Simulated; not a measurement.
# Charge state 0 of V_Ba (site 2) in BaBr2 (Pnma)

How does the lattice of BaBr2 (Pnma) respond to V_Ba (site 2) at charge 0, and which states lie at the filling edge? The model is a cell of 96 host atoms with 1 Ba taken out.

Main program and level: unnamed code; plane-wave PAW DFT, PBEsol, r2SCAN and PBE0 form with 0.26 exact exchange; relaxation and single points of a defect supercell.

This is a report of a sequence of runs, with most program output left out.

In doubt: the hybrid run may have settled on a false gap or state (step 5), so the values of those runs are not to be relied on; a hybrid run on one k-point (step 5), which bears on gaps, levels and energies.

**1. The starting structure**

The cell holds 95 atoms: 31 Ba and 64 Br. Cell: a = 21.968 Å, b = 12.768 Å, c = 19.026 Å, α = 56.8°, β = 76.7°, γ = 46.5°. It derives from BaBr2 (space group Pnma). Nearest the centre at fractional (0.279, 0.560, 0.596): Br45 at 3.18 Å, Br19 at 3.20 Å, Br43 at 3.20 Å, Br41 at 3.26 Å, Br34 at 3.34 Å, Br32 at 3.36 Å, Br33 at 3.36 Å, Br14 at 3.71 Å.

The host's dielectric constants go in as inputs: (3.83, 3.85, 3.88) for the electrons alone, (11.31, 10.18, 11.19) with the ions, computed on the host (DFPT, PBEsol).

The cell's shortest repeat is 12.8 Å.

The run is spin-polarised, with the moment locked to 2 μB.

**2. Geometry, PBEsol**

Each atom starts 0.03 Å or so off its site in a random direction: a symmetric start keeps its symmetry, and would miss off-centre moves and Jahn–Teller distortions. Forces are taken at the zone centre alone. The moment is locked at 2 μB to get this spin state; other moments, where tried, are runs of their own.

A first try with fixed occupations did not converge (100 cycles in all, 6.6 s). This run has a Fermi–Dirac width of 0.01 eV.

The input, q0_M2.relax_smeared/input.yaml:

```yaml
crystal:
  lattice:
    - [0.0, 4.90570147, 9.82773338]
    - [8.15060783, 0.0, 9.82773338]
    - [8.15060783, 4.90570147, 0.0]
  atoms:
    - { symbol: Ba, position: [0.442436, 0.439929, 0.807564] }
    - { symbol: Ba, position: [0.942436, 0.939929, 0.307564] }
    - { symbol: Ba, position: [0.057564, 0.060071, 0.692436] }
    - { symbol: Ba, position: [0.557564, 0.560071, 0.192436] }
    - { symbol: Ba, position: [0.060071, 0.557564, 0.189929] }
    - { symbol: Ba, position: [0.560071, 0.057564, 0.689929] }
    - { symbol: Ba, position: [0.439929, 0.942436, 0.310071] }
    - { symbol: Ba, position: [0.939929, 0.442436, 0.810071] }
    - { symbol: Br, position: [0.195649, 0.973551, 0.054351] }
    - { symbol: Br, position: [0.695649, 0.473551, 0.554351] }
    - { symbol: Br, position: [0.304351, 0.526449, 0.445649] }
    - { symbol: Br, position: [0.804351, 0.026449, 0.945649] }
    - { symbol: Br, position: [0.026449, 0.304351, 0.223551] }
    - { symbol: Br, position: [0.526449, 0.804351, 0.723551] }
    - { symbol: Br, position: [0.473551, 0.195649, 0.276449] }
    - { symbol: Br, position: [0.973551, 0.695649, 0.776449] }
    - { symbol: Br, position: [0.2316, 0.838613, 0.5184] }
    - { symbol: Br, position: [0.7316, 0.338613, 0.0184] }
    - { symbol: Br, position: [0.2684, 0.661387, 0.9816] }
    - { symbol: Br, position: [0.7684, 0.161387, 0.4816] }
    - { symbol: Br, position: [0.161387, 0.2684, 0.588613] }
    - { symbol: Br, position: [0.661387, 0.7684, 0.088613] }
    - { symbol: Br, position: [0.338613, 0.2316, 0.911387] }
    - { symbol: Br, position: [0.838613, 0.7316, 0.411387] }
  supercell: [2, 1, 2]
  defects: [{ vacancy: 27 }]
basis:
  ecutwfc: 420
  xc_grid: 2
hamiltonian:
  xc: pbesol
kpoints:
  mp_grid: { grid: [1, 1, 1] }
magnetization:
  spin_polarized: true
  initial_magnetization: 2
  spin_locking: { lock_magnetization: hard }
scf:
  occupations: { method: fermi_dirac, width: 0.01 }
  max_iter: 100
output:
  forces: true
  charged_corrections:
    epsilon: [3.83, 3.85, 3.88]
    static_epsilon: [11.31, 10.18, 11.19]
    defect_position: [0.278591, 0.559412, 0.596409]
relax:
  f_tol: 0.02
  max_steps: 60
  random_displacement: { amplitude: 0.03, seed: 6281 }
checkpoint:
  write: "../q0_M2.relax_smeared.run"
  compress: false
  write_wavefunctions: true
  write_every: 100000
```

Launch:

```console
dft run input.yaml --threads 32 --pin off --max-ram 131891MiB --backend cuda --events-out ev --progress --plain --runs-dir out
```

The job ended after 17 s (1 × NVIDIA GB200 with 32 threads of Arm Neoverse V2, shared host; peak memory 3.1 GiB).

Step by step:

```
step  energy less that of the first step (eV)  largest force component (eV/Å)
   1                                   0.0000                          0.2961
   2                                  -0.3427                          0.1621
   3                                  -0.4579                          0.0967
   4                                  -0.4541                          0.1839
   5                                  -0.5024                          0.0307
   6                                  -0.5047                          0.0295
   7                                  -0.5038                          0.0554
   8                                  -0.5058                          0.0242
   9                                  -0.5063                          0.0190
```

Relaxation steps 4, 7 were tried and not accepted.

The atoms that moved most (Å, from the sites as typed, ahead of the random displacement):

```csv
atom,dx,dy,dz,length
Br33,0.208,0.210,0.085,0.307
Br32,0.206,-0.208,0.084,0.304
Ba30,-0.239,0.000,-0.176,0.296
Br45,-0.208,0.003,-0.133,0.247
Br34,-0.100,-0.001,-0.225,0.246
Br19,0.037,0.212,0.069,0.226
Br43,0.046,-0.202,0.061,0.215
Br84,-0.116,0.145,0.107,0.214
```

The largest force component ends at 0.0190 eV/Å, within the tolerance of 0.02 eV/Å. The energy fell by 0.51 eV, counted from the randomly displaced start.

Neighbours of the ideal centre at the end:

| atom | distance (Å) |
| --- | --- |
| Br19 | 2.985 |
| Br43 | 2.995 |
| Br45 | 3.005 |
| Br41 | 3.172 |
| Br34 | 3.481 |
| Br32 | 3.665 |
| Br33 | 3.668 |
| Br14 | 3.920 |
| Br84 | 3.923 |

**3. Single point**

This run also reports how far each state near the gap is spread, and the spin density at the nuclei.

The input, q0_M2.semi/input.yaml:

```yaml
crystal:
  checkpoint: "../q0_M2.relax_smeared.run"
  host: checkpoint
basis:
  ecutwfc: 420
  xc_grid: 2
hamiltonian:
  xc: pbesol
kpoints:
  mp_grid: { grid: [1, 1, 1] }
magnetization:
  spin_polarized: true
  initial_magnetization: 2
  spin_locking: { lock_magnetization: hard }
scf:
  occupations: { method: fermi_dirac, width: 0.01 }
  max_iter: 100
output:
  forces: true
  charged_corrections:
    epsilon: [3.83, 3.85, 3.88]
    static_epsilon: [11.31, 10.18, 11.19]
    defect_position: [0.278591, 0.559412, 0.596409]
  eigenvalues: true
  eigenstates: { localisation: true }
  efg: {}
checkpoint:
  read: "../q0_M2.relax_smeared.run"
  write: "../q0_M2.semi.run"
  compress: false
  write_wavefunctions: false
  write_every: 100000
```

It took 5.9 s on 1 × NVIDIA GB200 with 32 threads; peak memory 3.3 GiB; 85 s of CPU time.

States next to the filling edge at the first k-point, on the run's own zero (eigenstates.tsv). The participation number counts the atoms that a state is spread over, of 95; bands count from 0.

| spin | band | energy (eV) | occupation | participation | largest share on | share |
| --- | --- | --- | --- | --- | --- | --- |
| down | 372 | 4.173 | 1.00 | 27.3 | Br43 | 0.10 |
| down | 373 | 4.175 | 1.00 | 24.3 | Br45 | 0.14 |
| down | 374 | 4.187 | 1.00 | 30.5 | Br43 | 0.08 |
| down | 375 | 4.193 | 1.00 | 33.1 | Br33 | 0.07 |
| down | 376 | 4.231 | 1.00 | 27.2 | Br45 | 0.14 |
| down | 377 | 4.282 | 0.91 | 17.3 | Br45 | 0.14 |
| down | 378 | 4.329 | 0.09 | 8.5 | Br34 | 0.30 |
| down | 379 | 4.361 | 0.00 | 8.5 | Br41 | 0.27 |
| down | 380 | 8.379 | 0.00 | 78.8 | Ba48 | 0.02 |
| down | 381 | 8.748 | 0.00 | 86.6 | Ba75 | 0.02 |
| down | 382 | 8.905 | 0.00 | 63.0 | Ba53 | 0.03 |
| up | 374 | 4.147 | 1.00 | 29.9 | Br45 | 0.12 |
| up | 375 | 4.149 | 1.00 | 43.0 | Br44 | 0.06 |
| up | 376 | 4.157 | 1.00 | 47.9 | Br87 | 0.04 |
| up | 377 | 4.210 | 1.00 | 40.8 | Br45 | 0.07 |
| up | 378 | 4.243 | 1.00 | 23.8 | Br32 | 0.11 |
| up | 379 | 4.245 | 1.00 | 15.1 | Br33 | 0.15 |
| up | 380 | 8.377 | 0.00 | 78.9 | Ba48 | 0.02 |
| up | 381 | 8.745 | 0.00 | 86.6 | Ba75 | 0.02 |
| up | 382 | 8.902 | 0.00 | 63.3 | Ba53 | 0.03 |
| up | 383 | 9.011 | 0.00 | 59.3 | Ba54 | 0.04 |
| up | 384 | 9.056 | 0.00 | 46.4 | Ba75 | 0.06 |

The largest moments in the atoms' spheres: Br34 0.27, Br41 0.26, Br19 0.21, Br43 0.20, Br45 0.07, Br95 0.04 μB.

Isotropic hyperfine couplings from the contact spin densities (Fermi contact term with core polarisation, no dipolar part), the largest:

| atom | isotope | distance from the centre (Å) | contact spin density (e/Å³) | A (MHz) |
| --- | --- | --- | --- | --- |
| Br41 | 79Br | 3.17 | 0.260 | 21.7 |
| Br19 | 79Br | 2.98 | 0.178 | 14.8 |
| Br43 | 79Br | 3.00 | 0.163 | 13.6 |
| Ba1 | 137Ba | 5.31 | -0.0772 | -2.9 |
| Ba26 | 137Ba | 5.30 | -0.0761 | -2.8 |
| Ba29 | 137Ba | 5.46 | -0.0412 | -1.5 |
| Ba28 | 137Ba | 5.46 | -0.0399 | -1.5 |
| Br80 | 79Br | 6.31 | 0.0168 | 1.4 |
| Br38 | 79Br | 5.05 | -0.0160 | -1.3 |
| Br95 | 79Br | 6.66 | 0.0155 | 1.3 |

**4. Single point on the relaxed structure, r2SCAN**

r2SCAN on the same structure is run to see how far the result rests on the functional, though not on the errors that semilocal functionals share.

q0_M2.scan/input.yaml, as its differences from q0_M2.semi/input.yaml of step 3:

```diff
@@ -4,6 +4,6 @@
 basis:
-  ecutwfc: 420
+  ecutwfc: 500
   xc_grid: 2
 hamiltonian:
-  xc: pbesol
+  xc: r2scan
 kpoints:
@@ -24,7 +24,4 @@
   eigenvalues: true
-  eigenstates: { localisation: true }
-  efg: {}
 checkpoint:
-  read: "../q0_M2.relax_smeared.run"
-  write: "../q0_M2.semi.run"
+  write: "../q0_M2.scan.run"
   compress: false
```

It took 6.3 s on 1 × NVIDIA GB200 with 32 threads; peak memory 2.9 GiB.

Under r2SCAN at the zone centre alone the largest force component on this structure is 0.14 eV/Å, so it isn't at rest in these settings. Filled and empty levels lie 0.06 eV apart, against 0.05 eV under PBEsol at the same k-points.

The largest moments in the atoms' spheres: Br34 0.30, Br41 0.30, Br19 0.23, Br43 0.22, Br45 0.07, Br95 0.04 μB.

**5. Single point, PBE0 form with 0.26 exact exchange**

Exact exchange opens the gap and lessens the self-interaction that spreads bound carriers; this run is a single point, since a relaxation would cost many times more. This run also reports how far each state near the gap is spread, and the spin density at the nuclei.

q0_M2.hyb/input.yaml, as its differences from q0_M2.scan/input.yaml of step 4:

```diff
@@ -4,6 +4,6 @@
 basis:
-  ecutwfc: 500
+  ecutwfc: 420
   xc_grid: 2
 hamiltonian:
-  xc: r2scan
+  xc: { preset: pbe0, exx: 0.26 }
 kpoints:
@@ -24,4 +24,7 @@
   eigenvalues: true
+  eigenstates: { localisation: true }
+  efg: {}
 checkpoint:
-  write: "../q0_M2.scan.run"
+  read: "../q0_M2.relax_smeared.run"
+  write: "../q0_M2.hyb.run"
   compress: false
```

Wall time 59 s (1 × NVIDIA GB200 with 32 threads); peak memory 4.2 GiB.

Under PBE0 form with 0.26 exact exchange at the zone centre alone the largest force component on this structure is 0.39 eV/Å, so it isn't at rest in these settings.

Under PBE0 form with 0.26 exact exchange at the zone centre alone, the highest filled state is spin down, spread over 10 of 95 atoms, and the lowest empty one, 0.83 eV above it, is spin down, spread over 4 of 95 atoms.

The largest moments in the atoms' spheres: Br34 0.48, Br41 0.43, Br19 0.27, Br43 0.24, Br95 0.06, Br80 0.05 μB.

Isotropic hyperfine couplings from the contact spin densities (Fermi contact term with core polarisation, no dipolar part), the largest:

```
atom  isotope  distance from the centre (Å)  contact spin density (e/Å³)  A (MHz)
Br19     79Br                          2.98                        0.368     30.6
Br41     79Br                          3.17                        0.342     28.5
Br43     79Br                          3.00                        0.309     25.7
Br80     79Br                          6.31                       0.0652      5.4
Br95     79Br                          6.66                       0.0607      5.1
```

**6. Results**

```yaml
charge: 0
total_moment: 2.00 μB, locked in the input
energy_gained_in_the_first_finished_relaxation_of_this_state_as_set_up: 0.51 eV, from the randomly displaced start
largest_displacement_from_the_ideal_sites_pbesol: 0.31 Å
atoms_nearest_to_the_centre_pbesol: Br 2.98, Br 3.00, Br 3.01, Br 3.17, Br 3.48, Br 3.66, Br 3.67 Å
states_at_the_filling_edge_pbesol_zone_centre_alone: filled in part
largest_moment_in_an_atom_s_sphere_pbesol_zone_centre_alone: 0.27 μB on Br34, 3.5 Å from the centre; 1 other comes within a tenth of that
largest_moment_in_an_atom_s_sphere_r2scan_zone_centre_alone: 0.30 μB on Br34, 3.5 Å from the centre; 1 other comes within a tenth of that
highest_filled_state_at_the_first_k_point_pbe0_form_with_0p26_exact_exchange_zone_centre_alone: spin down, spread over 10 of 95 atoms
lowest_empty_state_at_the_first_k_point_pbe0_form_with_0p26_exact_exchange_zone_centre_alone: 0.83 eV above it, spin down, spread over 4 of 95 atoms
largest_moment_in_an_atom_s_sphere_pbe0_form_with_0p26_exact_exchange_zone_centre_alone: 0.48 μB on Br34, 3.5 Å from the centre
```

In words: At charge 0 the cell relaxes by 0.51 eV from its start (a figure that depends in part on that start) in its first finished relaxation; after the last one (PBEsol) atoms stand up to 0.31 Å from the ideal sites; at the first k-point (PBE0 form with 0.26 exact exchange, zone centre alone) the highest filled state is spread over 10 of 95 atoms and the lowest empty one lies 0.83 eV above it. The energy fell by 0.506 eV from the randomly displaced start; against the sites as typed, Br33 ends farthest off, by 0.31 Å. Under PBEsol at the zone centre alone, some levels at the filling edge are filled in part, under a smearing of 0.01 eV. Under r2SCAN at the zone centre alone the largest force component on this structure is 0.14 eV/Å, so it isn't at rest in these settings. Fixed occupations did not converge here, and a width of 0.01 eV did. What this leaves open (PBEsol results): sampling at the zone centre alone can move energies of charged and open-shell states by tenths of an eV or more in cells of this size; PBEsol makes the gap too small and tends to spread out bound carriers; spin–orbit coupling, which can matter with heavy atoms, is left out.

[Logs are printed without paths, hosts, clocks, repeated set-up lines and the standing remarks that a program may print on its own settings, such as how far it seeks lower states.]

[Hosts, paths, dates, database ids (printed as entryN), source tags and the programs' standing remarks are cut or masked in the printed files.]

[A defect's name tells the site on which it was built; relaxed atoms can leave that site.]

[For some hosts the program warned that the k-mesh of the response run may be too coarse for force constants and the static dielectric constant; such warnings are not shown here.]
